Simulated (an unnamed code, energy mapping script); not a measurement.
# CrI2 monolayer: energy mapping under r²SCAN+U (2.27 eV), part 2 of 3

Aim: the exchange couplings of CrI2 monolayer from the energies of a few collinear orders, and the ordering temperature that they give.

r²SCAN with U = 2.27 eV on Cr d, ortho-atomic projectors; plane waves, U on orthogonalised atomic orbitals unless named otherwise, collinear spin, no spin–orbit coupling.

So far. Step 3 (Run 1 (parallel; cell A, 6 atoms)): The run ends ferromagnetic.

## 4. Compensated +− start in cell A (6 atoms)

This order reverses 4 of the 6 neighbours at 4.10 Å and 4 of the 6 neighbours at 7.10 Å, counted for an average magnetic atom.

input.yaml

```yaml
crystal:
  lattice:
    - [4.101191736, 0.0, 0.0]
    - [-4.101191736, 7.103472458, 0.0]
    - [0.0, 0.0, 18.25888]
  atoms:
    - { symbol: Cr, position: [0.666667, 0.1666665, 0.500291], spin: 3.0 }
    - { symbol: Cr, position: [0.666667, 0.6666665, 0.500291], spin: -3.0 }
    - { symbol: I, position: [3.33e-07, 0.499999834, 0.410759] }
    - { symbol: I, position: [3.33e-07, 0.999999834, 0.410759] }
    - { symbol: I, position: [0.333333667, 0.333333166, 0.589241] }
    - { symbol: I, position: [0.333333667, 0.833333166, 0.589241] }
magnetization:
  spin_polarized: true
kpoints:
  mp_grid: { grid: [8, 4, 1] }
hamiltonian:
  xc: r2scan
  hubbard:
    sites:
      - { species: Cr, l: d, u_eff: 2.27 }
      - { site: 0, l: d, u_eff: 2.27, starting_ns: [{ spin: up, occupation_matrix: cr1_major }, { spin: down, occupation_matrix: cr1_minor }] }
      - { site: 1, l: d, u_eff: 2.27, starting_ns: [{ spin: up, occupation_matrix: cr1_minor }, { spin: down, occupation_matrix: cr1_major }] }
    projectors: ortho-atomic
    occupation_matrices:
      cr1_major:
        matrix:
          - [0.993, 0.0, 0.0, 0.0, 0.0]
          - [0.0, 0.99, 0.0, 0.0, 0.003]
          - [0.0, 0.0, 0.56, 0.293, 0.0]
          - [0.0, 0.0, 0.293, 0.795, 0.0]
          - [0.0, 0.003, 0.0, 0.0, 0.992]
      cr1_minor:
        matrix:
          - [0.027, 0.0, 0.0, 0.0, 0.0]
          - [0.0, 0.079, 0.0, 0.0, -0.037]
          - [0.0, 0.0, 0.099, -0.051, 0.0]
          - [0.0, 0.0, -0.051, 0.064, 0.0]
          - [0.0, -0.037, 0.0, 0.0, 0.056]
scf:
  occupations: { method: fermi_dirac, width: 0.03 }
output:
  eigenvalues: true
  write_density: true
  write_potential: true
  elf: true
  volumetric_format: npy
```

On the command line:

```console
$ dft run input.yaml --threads 4 --pin off --max-ram 8192MiB --backend cpu --events-out ev --progress --plain --runs-dir out
```

Numbers of over 12 decimals in the logs are rounded to 6 here.

What it wrote:

```text
[...]
Crystal: 6 atoms, lattice volume = 531.931 Å³
Basis set: ecut = 500 eV, 13501 PW (Γ), exchange–correlation on 120×240×540 points (64 copies of the dense FFT grid, shifted against one another)
Bands: 62, of which v1, the nominal top of the filled ones, is band 48 counted from 1 (47 counted from 0)
Symmetry: 2 space group operations
[...]
k-points: 13 of 32 (time reversal used)
[...]
Starting moments: Σ|m| = 6 μB on 2 of 6 sites
Starting magnetic order: antiferromagnet; a translation exchanges its spin sublattices: spin-degenerate at every k-point
[...]
SCF iter   1: F=—  HF=-36878.563213 eV  |F-HF|=—  |Δ(HF+E_count)|=         —  Δρ=2.02e-2 (↑2.02e-2 ↓2.02e-2)  dr2=6.38e0  dr2_τ=7.73e-2  dr2_m=8.22e-1  M=0.000 μB ∫|m|=8.015 μB  β_m=1.00  ethr=3.10e-3  ⟨swp⟩=8.5  Hψ=3716  notcnv=0  defer=36
[...]
SCF iter  14: F=-36879.423861 eV  HF=-36879.423860 eV  |F-HF|=7.64e-8  |Δ(HF+E_count)|=   4.37e-7  Δρ=2.39e-6 (↑2.39e-6 ↓2.39e-6)  dr2=1.75e-8  dr2_τ=1.01e-9  dr2_m=1.93e-8  M=0.000 μB ∫|m|=8.611 μB  ethr=3.65e-11  ⟨swp⟩=6.3  Hψ=2654  notcnv=0
SCF 1 converged in 14 iterations: F = -36879.423861 eV  dr2 = 1.75e-8
[...]
SCF converged after 14 iterations
Magnetization: 0.0000 μB (48.0000 up, 48.0000 down)
Absolute magnetization: 8.6130 μB (∫|ρ↑−ρ↓|, with the PAW one-centre terms)
[...]
Per-site moments (μB) at R_I (Å): [(3.797621, 1.184412), (-3.797621, 1.184412), (-0.038973, 1.186897), (0.038973, 1.186897), (0.038563, 1.184412), (-0.038563, 1.184412)]
Free energy (F): -36879.423861 eV
[...]
Internal energy: -36879.423856 eV  (E = F + TS)
E sigma→0 (E₀):  -36879.423858 eV
Entropy (-TS):   -0.000004 eV (-0.001 meV/atom)
Fermi energy:    -0.425570 eV
[...]
--- Specified on-site occupations, and those of the state reported ---
  electrons in the specified blocks: 9.3100 specified, 9.3204 found
[...]
--- Band table (eV; the first three rows and the last of 26) ---
  k-point 0 ↑: bands = [... 44 lower, -2.4826, -2.0401, -1.9829, -0.7783, 0.2863, 2.5764, 2.6717, 3.1581, ... 10 higher]
  k-point 1 ↑: bands = [... 44 lower, -2.5035, -2.4914, -2.1276, -0.7488, 0.0790, 2.6178, 2.8181, 3.2121, ... 10 higher]
  k-point 2 ↑: bands = [... 44 lower, -2.6086, -2.4488, -2.3599, -0.7225, -0.0976, 2.5676, 2.8660, 3.4131, ... 10 higher]
  k-point 12 ↓: bands = [... 44 lower, -2.8304, -2.7923, -2.7898, -0.9177, -0.1411, 2.5740, 3.1104, 3.2003, ... 10 higher]
Occupation matrices written to <dir>
```

Wall time 54 s (4 threads of Arm Neoverse V1, shared host); peak memory 2.8 GiB; 3.5 min of CPU time.

Spin moment in the sphere by atom:

```csv
atom,spin moment in the sphere (μB)
Cr1,3.80
Cr2,-3.80
I3,-0.04
I4,0.04
I5,0.04
I6,-0.04
```

The run ends antiferromagnetic, 0.40 meV a magnetic atom above the parallel order of its cell.

Spin density in the cb plane at fractional x = 0.333, with atoms of I within 0.2 Å of it.

Values in units of 1e-2 e/Å³, 10 rows by 16 columns, each cell a mean:
```
 0.0  0.0  0.0  0.0  0.0  0.0  0.0  0.8  0.1 -1.3  0.0  0.0  0.0  0.0  0.0  0.0
 0.0  0.0  0.0  0.0  0.0  0.0  0.0  0.0 -0.6 -0.3 -0.2  0.0  0.0  0.0  0.0  0.0
 0.0  0.0  0.0  0.0  0.0 -0.1 -0.2 -0.6 -0.2 -0.7 -0.9  0.0  0.0  0.0  0.0  0.0
 0.0  0.0  0.0  0.0  0.0 -0.2 -0.3 -2.2 -3.8 -0.5 -0.2  0.0  0.0  0.0  0.0  0.0
 0.0  0.0  0.0  0.0  0.0  0.0  0.3 -2.6 -4.3 -0.1  0.1  0.0  0.0  0.0  0.0  0.0
 0.0  0.0  0.0  0.0  0.0  0.0  0.0 -0.8 -0.1  1.3  0.0  0.0  0.0  0.0  0.0  0.0
 0.0  0.0  0.0  0.0  0.0  0.0  0.0  0.0  0.6  0.3  0.2  0.0  0.0  0.0  0.0  0.0
 0.0  0.0  0.0  0.0  0.0  0.1  0.2  0.6  0.2  0.7  0.9  0.0  0.0  0.0  0.0  0.0
 0.0  0.0  0.0  0.0  0.0  0.2  0.3  2.2  3.8  0.5  0.2  0.0  0.0  0.0  0.0  0.0
 0.0  0.0  0.0  0.0  0.0  0.0 -0.3  2.6  4.3  0.1 -0.1  0.0  0.0  0.0  0.0  0.0
```
Columns run along c (18.3 Å), rows up along b (8.2 Å). Atoms in or near the plane, at fractional coordinates: I at (0.59, 0.33), I at (0.59, 0.83).

ELF in the cb plane at fractional x = 0.333, with atoms of I within 0.2 Å of it. It is the smooth field of the valence electrons, not physical close to the nuclei.

Values, 10 rows by 16 columns, each cell a mean:
```
0.00 0.00 0.00 0.00 0.01 0.15 0.34 0.17 0.52 0.61 0.73 0.29 0.01 0.00 0.00 0.00
0.00 0.00 0.00 0.00 0.00 0.01 0.02 0.05 0.57 0.30 0.73 0.41 0.02 0.00 0.00 0.00
0.00 0.00 0.00 0.00 0.01 0.10 0.27 0.14 0.52 0.58 0.72 0.28 0.01 0.00 0.00 0.00
0.00 0.00 0.00 0.00 0.06 0.48 0.72 0.40 0.19 0.41 0.25 0.03 0.00 0.00 0.00 0.00
0.00 0.00 0.00 0.00 0.07 0.53 0.75 0.41 0.18 0.36 0.22 0.03 0.00 0.00 0.00 0.00
0.00 0.00 0.00 0.00 0.01 0.15 0.34 0.17 0.52 0.61 0.73 0.29 0.01 0.00 0.00 0.00
0.00 0.00 0.00 0.00 0.00 0.01 0.02 0.05 0.57 0.30 0.73 0.41 0.02 0.00 0.00 0.00
0.00 0.00 0.00 0.00 0.01 0.10 0.27 0.14 0.52 0.58 0.72 0.28 0.01 0.00 0.00 0.00
0.00 0.00 0.00 0.00 0.06 0.48 0.72 0.40 0.19 0.41 0.25 0.03 0.00 0.00 0.00 0.00
0.00 0.00 0.00 0.00 0.07 0.53 0.75 0.41 0.18 0.36 0.22 0.03 0.00 0.00 0.00 0.00
```
Columns run along c (18.3 Å), rows up along b (8.2 Å). Atoms in or near the plane, at fractional coordinates: I at (0.59, 0.33), I at (0.59, 0.83).

## 5. Parallel start in cell B (9 atoms)

A new cell needs its own zero of energy.

input.yaml

```yaml
crystal:
  lattice:
    - [0.0, 7.103472458, 0.0]
    - [-6.151787604, 10.655208687, 0.0]
    - [0.0, 0.0, 18.25888]
  atoms:
    - { symbol: Cr, position: [0.666667, 0.666666333, 0.500291], spin: 3.0 }
    - { symbol: Cr, position: [0.666667, 0.999999667, 0.500291], spin: 3.0 }
    - { symbol: Cr, position: [0.666667, 0.333333, 0.500291], spin: 3.0 }
    - { symbol: I, position: [3.33e-07, 0.333333, 0.410759] }
    - { symbol: I, position: [3.33e-07, 0.666666334, 0.410759] }
    - { symbol: I, position: [3.33e-07, 0.999999667, 0.410759] }
    - { symbol: I, position: [0.333333667, 0.999999666, 0.589241] }
    - { symbol: I, position: [0.333333667, 0.333333, 0.589241] }
    - { symbol: I, position: [0.333333667, 0.666666333, 0.589241] }
magnetization:
  spin_polarized: true
kpoints:
  mp_grid: { grid: [7, 7, 1] }
hamiltonian:
  xc: r2scan
  hubbard:
    sites:
      - { species: Cr, l: d, u_eff: 2.27 }
      - { site: 0, l: d, u_eff: 2.27, starting_ns: [{ spin: up, occupation_matrix: cr1_major }, { spin: down, occupation_matrix: cr1_minor }] }
      - { site: 1, l: d, u_eff: 2.27, starting_ns: [{ spin: up, occupation_matrix: cr1_major }, { spin: down, occupation_matrix: cr1_minor }] }
      - { site: 2, l: d, u_eff: 2.27, starting_ns: [{ spin: up, occupation_matrix: cr1_major }, { spin: down, occupation_matrix: cr1_minor }] }
    projectors: ortho-atomic
    occupation_matrices:
      cr1_major:
        matrix:
          - [0.993, 0.0, 0.0, 0.0, 0.0]
          - [0.0, 0.99, 0.0, 0.0, 0.003]
          - [0.0, 0.0, 0.56, 0.293, 0.0]
          - [0.0, 0.0, 0.293, 0.795, 0.0]
          - [0.0, 0.003, 0.0, 0.0, 0.992]
      cr1_minor:
        matrix:
          - [0.027, 0.0, 0.0, 0.0, 0.0]
          - [0.0, 0.079, 0.0, 0.0, -0.037]
          - [0.0, 0.0, 0.099, -0.051, 0.0]
          - [0.0, 0.0, -0.051, 0.064, 0.0]
          - [0.0, -0.037, 0.0, 0.0, 0.056]
scf:
  occupations: { method: fermi_dirac, width: 0.03 }
output:
  eigenvalues: true
```

What it wrote:

```text
Warning: crystal.symmetry: narrowed to the stabiliser of the occupation matrices — unitary ops 18 → 6; lowered by the specified shells (site 0, l: d), (site 1, l: d), (site 2, l: d); largest admitted image defect 4.4e-16, smallest excluded 3.2e-1 — at a splitting's scale: the group the occupation matrices' own texture admits
[...]
Crystal: 9 atoms, lattice volume = 797.896 Å³
[...]
k-point 1 ↑: bands = [... 68 lower, -2.9821, -2.9695, -2.7749, -2.6527, -2.6000, -2.0795, -2.0597, -1.2281, ... 16 higher]
  k-point 2 ↑: bands = [... 68 lower, -3.2646, -2.7689, -2.7629, -2.6390, -2.5410, -2.2474, -2.2338, -1.0886, ... 16 higher]
  k-point 15 ↓: bands = [... 68 lower, 2.7418, 2.8805, 2.8892, 2.9997, 3.2641, 3.4603, 3.5406, 3.6396, ... 16 higher]
Occupation matrices written to <dir>
[key lines of the parts left out:]
SCF converged after 14 iterations
Magnetization: 12.0000 μB (78.0000 up, 66.0000 down)
Free energy (F): -55319.137263 eV
Fermi energy:    -0.362509 eV
```

The job ended after 3.9 min (4 threads; peak memory 5.8 GiB).

The run ends ferromagnetic. For each magnetic atom its energy differs from the parallel run of the first cell by -0.08 meV, an error that one common reference would have brought in.

## 6. Order 4: uncompensated ++−, cell B of 9 atoms

This order reverses 4 of the 6 neighbours at 4.10 Å and 0 of the 6 neighbours at 7.10 Å, counted for an average magnetic atom.

input.yaml, as its differences from that of step 5:

```diff
@@ -8,3 +8,3 @@
     - { symbol: Cr, position: [0.666667, 0.999999667, 0.500291], spin: 3.0 }
-    - { symbol: Cr, position: [0.666667, 0.333333, 0.500291], spin: 3.0 }
+    - { symbol: Cr, position: [0.666667, 0.333333, 0.500291], spin: -3.0 }
     - { symbol: I, position: [3.33e-07, 0.333333, 0.410759] }
@@ -26,3 +26,3 @@
       - { site: 1, l: d, u_eff: 2.27, starting_ns: [{ spin: up, occupation_matrix: cr1_major }, { spin: down, occupation_matrix: cr1_minor }] }
-      - { site: 2, l: d, u_eff: 2.27, starting_ns: [{ spin: up, occupation_matrix: cr1_major }, { spin: down, occupation_matrix: cr1_minor }] }
+      - { site: 2, l: d, u_eff: 2.27, starting_ns: [{ spin: up, occupation_matrix: cr1_minor }, { spin: down, occupation_matrix: cr1_major }] }
     projectors: ortho-atomic
```

What it wrote:

```text
[...]
Crystal: 9 atoms, lattice volume = 797.896 Å³
Basis set: ecut = 500 eV, 20209 PW (Γ), exchange–correlation on 216×360×540 points (64 copies of the dense FFT grid, shifted against one another)
Bands: 92, of which v1, the nominal top of the filled ones, is band 72 counted from 1 (71 counted from 0)
Symmetry: 2 space group operations
[...]
k-point 1 ↑: bands = [... 68 lower, -2.6507, -2.6362, -2.1375, -2.0923, -1.1440, -0.8839, -0.0078, 0.2302, ... 16 higher]
  k-point 2 ↑: bands = [... 68 lower, -2.6341, -2.5432, -2.3478, -2.2952, -1.1104, -0.9700, -0.0470, 0.2111, ... 16 higher]
  k-point 15 ↓: bands = [... 68 lower, -2.3592, -1.0071, 0.0782, 2.5983, 2.7413, 2.8327, 2.9324, 3.1061, ... 16 higher]
Occupation matrices written to <dir>
[key lines of the parts left out:]
SCF converged after 15 iterations
Magnetization: 4.0000 μB (74.0000 up, 70.0000 down)
Free energy (F): -55319.100669 eV
Fermi energy:    -0.420969 eV
```

Wall time 4.4 min (4 threads); peak memory 5.8 GiB.

The run ends ferrimagnetic, 12.19 meV a magnetic atom above the parallel order of its cell.

## 7. Parallel start in cell C (9 atoms)

The parallel order again, as the reference for this cell.

This run holds the same structure in another cell (a 7.103 → 4.101 Å, γ 30.0 → 120.0°).

input.yaml

```yaml
crystal:
  lattice:
    - [4.101191736, 0.0, 0.0]
    - [-6.151787604, 10.655208687, 0.0]
    - [0.0, 0.0, 18.25888]
  atoms:
    - { symbol: Cr, position: [0.666667, 0.111111, 0.500291], spin: 3.0 }
    - { symbol: Cr, position: [0.666667, 0.444444333, 0.500291], spin: 3.0 }
    - { symbol: Cr, position: [0.666667, 0.777777667, 0.500291], spin: 3.0 }
    - { symbol: I, position: [3.33e-07, 0.333333222, 0.410759] }
    - { symbol: I, position: [3.33e-07, 0.666666556, 0.410759] }
    - { symbol: I, position: [3.33e-07, 0.999999889, 0.410759] }
    - { symbol: I, position: [0.333333667, 0.222222111, 0.589241] }
    - { symbol: I, position: [0.333333667, 0.555555444, 0.589241] }
    - { symbol: I, position: [0.333333667, 0.888888778, 0.589241] }
magnetization:
  spin_polarized: true
kpoints:
  mp_grid: { grid: [9, 3, 1] }
hamiltonian:
  xc: r2scan
  hubbard:
    sites:
      - { species: Cr, l: d, u_eff: 2.27 }
      - { site: 0, l: d, u_eff: 2.27, starting_ns: [{ spin: up, occupation_matrix: cr1_major }, { spin: down, occupation_matrix: cr1_minor }] }
      - { site: 1, l: d, u_eff: 2.27, starting_ns: [{ spin: up, occupation_matrix: cr1_major }, { spin: down, occupation_matrix: cr1_minor }] }
      - { site: 2, l: d, u_eff: 2.27, starting_ns: [{ spin: up, occupation_matrix: cr1_major }, { spin: down, occupation_matrix: cr1_minor }] }
    projectors: ortho-atomic
    occupation_matrices:
      cr1_major:
        matrix:
          - [0.993, 0.0, 0.0, 0.0, 0.0]
          - [0.0, 0.99, 0.0, 0.0, 0.003]
          - [0.0, 0.0, 0.56, 0.293, 0.0]
          - [0.0, 0.0, 0.293, 0.795, 0.0]
          - [0.0, 0.003, 0.0, 0.0, 0.992]
      cr1_minor:
        matrix:
          - [0.027, 0.0, 0.0, 0.0, 0.0]
          - [0.0, 0.079, 0.0, 0.0, -0.037]
          - [0.0, 0.0, 0.099, -0.051, 0.0]
          - [0.0, 0.0, -0.051, 0.064, 0.0]
          - [0.0, -0.037, 0.0, 0.0, 0.056]
scf:
  occupations: { method: fermi_dirac, width: 0.03 }
output:
  eigenvalues: true
```

What it wrote:

```text
[...]
Crystal: 9 atoms, lattice volume = 797.896 Å³
Basis set: ecut = 500 eV, 20295 PW (Γ), exchange–correlation on 120×360×540 points (64 copies of the dense FFT grid, shifted against one another)
Bands: 92, of which v1, the nominal top of the filled ones, is band 72 counted from 1 (71 counted from 0)
Symmetry: 6 space group operations
[...]
k-point 1 ↑: bands = [... 68 lower, -2.8152, -2.7134, -2.5916, -2.5816, -2.3167, -2.3094, -2.0528, -0.7313, ... 16 higher]
  k-point 2 ↑: bands = [... 68 lower, -2.8865, -2.7964, -2.6017, -2.5907, -2.3863, -2.2229, -2.0356, -0.9712, ... 16 higher]
  k-point 9 ↓: bands = [... 68 lower, 2.5759, 2.8225, 2.8225, 3.0963, 3.1236, 3.4920, 3.4920, 3.9406, ... 16 higher]
Occupation matrices written to <dir>
[key lines of the parts left out:]
SCF converged after 14 iterations
Magnetization: 12.0000 μB (78.0000 up, 66.0000 down)
Free energy (F): -55319.137224 eV
Fermi energy:    -0.357243 eV
```

It took 2.3 min on 4 threads; peak memory 4.1 GiB.

The run ends ferromagnetic. For each magnetic atom its energy differs from the parallel run of the first cell by -0.06 meV, an error that one common reference would have brought in.

## 8. Uncompensated ++− start in cell C (9 atoms)

This order reverses 2.67 of the 6 neighbours at 4.10 Å and 4 of the 6 neighbours at 7.10 Å, counted for an average magnetic atom.

input.yaml, as its differences from that of step 7:

```diff
@@ -8,3 +8,3 @@
     - { symbol: Cr, position: [0.666667, 0.444444333, 0.500291], spin: 3.0 }
-    - { symbol: Cr, position: [0.666667, 0.777777667, 0.500291], spin: 3.0 }
+    - { symbol: Cr, position: [0.666667, 0.777777667, 0.500291], spin: -3.0 }
     - { symbol: I, position: [3.33e-07, 0.333333222, 0.410759] }
@@ -26,3 +26,3 @@
       - { site: 1, l: d, u_eff: 2.27, starting_ns: [{ spin: up, occupation_matrix: cr1_major }, { spin: down, occupation_matrix: cr1_minor }] }
-      - { site: 2, l: d, u_eff: 2.27, starting_ns: [{ spin: up, occupation_matrix: cr1_major }, { spin: down, occupation_matrix: cr1_minor }] }
+      - { site: 2, l: d, u_eff: 2.27, starting_ns: [{ spin: up, occupation_matrix: cr1_minor }, { spin: down, occupation_matrix: cr1_major }] }
     projectors: ortho-atomic
```

What it wrote:

```text
[...]
Crystal: 9 atoms, lattice volume = 797.896 Å³
Basis set: ecut = 500 eV, 20295 PW (Γ), exchange–correlation on 120×360×540 points (64 copies of the dense FFT grid, shifted against one another)
Bands: 92, of which v1, the nominal top of the filled ones, is band 72 counted from 1 (71 counted from 0)
Symmetry: 2 space group operations
[...]
k-point 1 ↑: bands = [... 68 lower, -2.5761, -2.3784, -2.3448, -2.0729, -0.7587, -0.6664, -0.0322, 0.1587, ... 16 higher]
  k-point 2 ↑: bands = [... 68 lower, -2.5841, -2.4402, -2.2968, -2.0772, -0.9795, -0.9449, 0.0729, 0.2093, ... 16 higher]
  k-point 9 ↓: bands = [... 68 lower, -2.7411, -0.9795, 0.0415, 2.5766, 2.6757, 2.7445, 2.8321, 3.0411, ... 16 higher]
Occupation matrices written to <dir>
[key lines of the parts left out:]
SCF converged after 15 iterations
Magnetization: 4.0000 μB (74.0000 up, 70.0000 down)
Free energy (F): -55319.129281 eV
Fermi energy:    -0.369546 eV
```

It took 2.4 min on 4 threads; peak memory 4.1 GiB; 9.3 min of CPU time.

The run ends ferrimagnetic, 2.64 meV a magnetic atom above the parallel order of its cell.

[end of part 2 of 3]

[Logs and program files are shortened in this print: banners, set-up blocks, solver, clock and traceback lines can be left out without a mark of their own.]

[Logs are printed without paths, hosts, clocks, repeated set-up lines and the standing remarks that a program may print on its own settings, such as how far it seeks lower states.]

[Hosts, paths, dates, database ids (printed as entryN), source tags and the programs' standing remarks are cut or masked in the printed files.]

[Where a cell is said to come from a database of computed structures, the database is the Materials Project.]
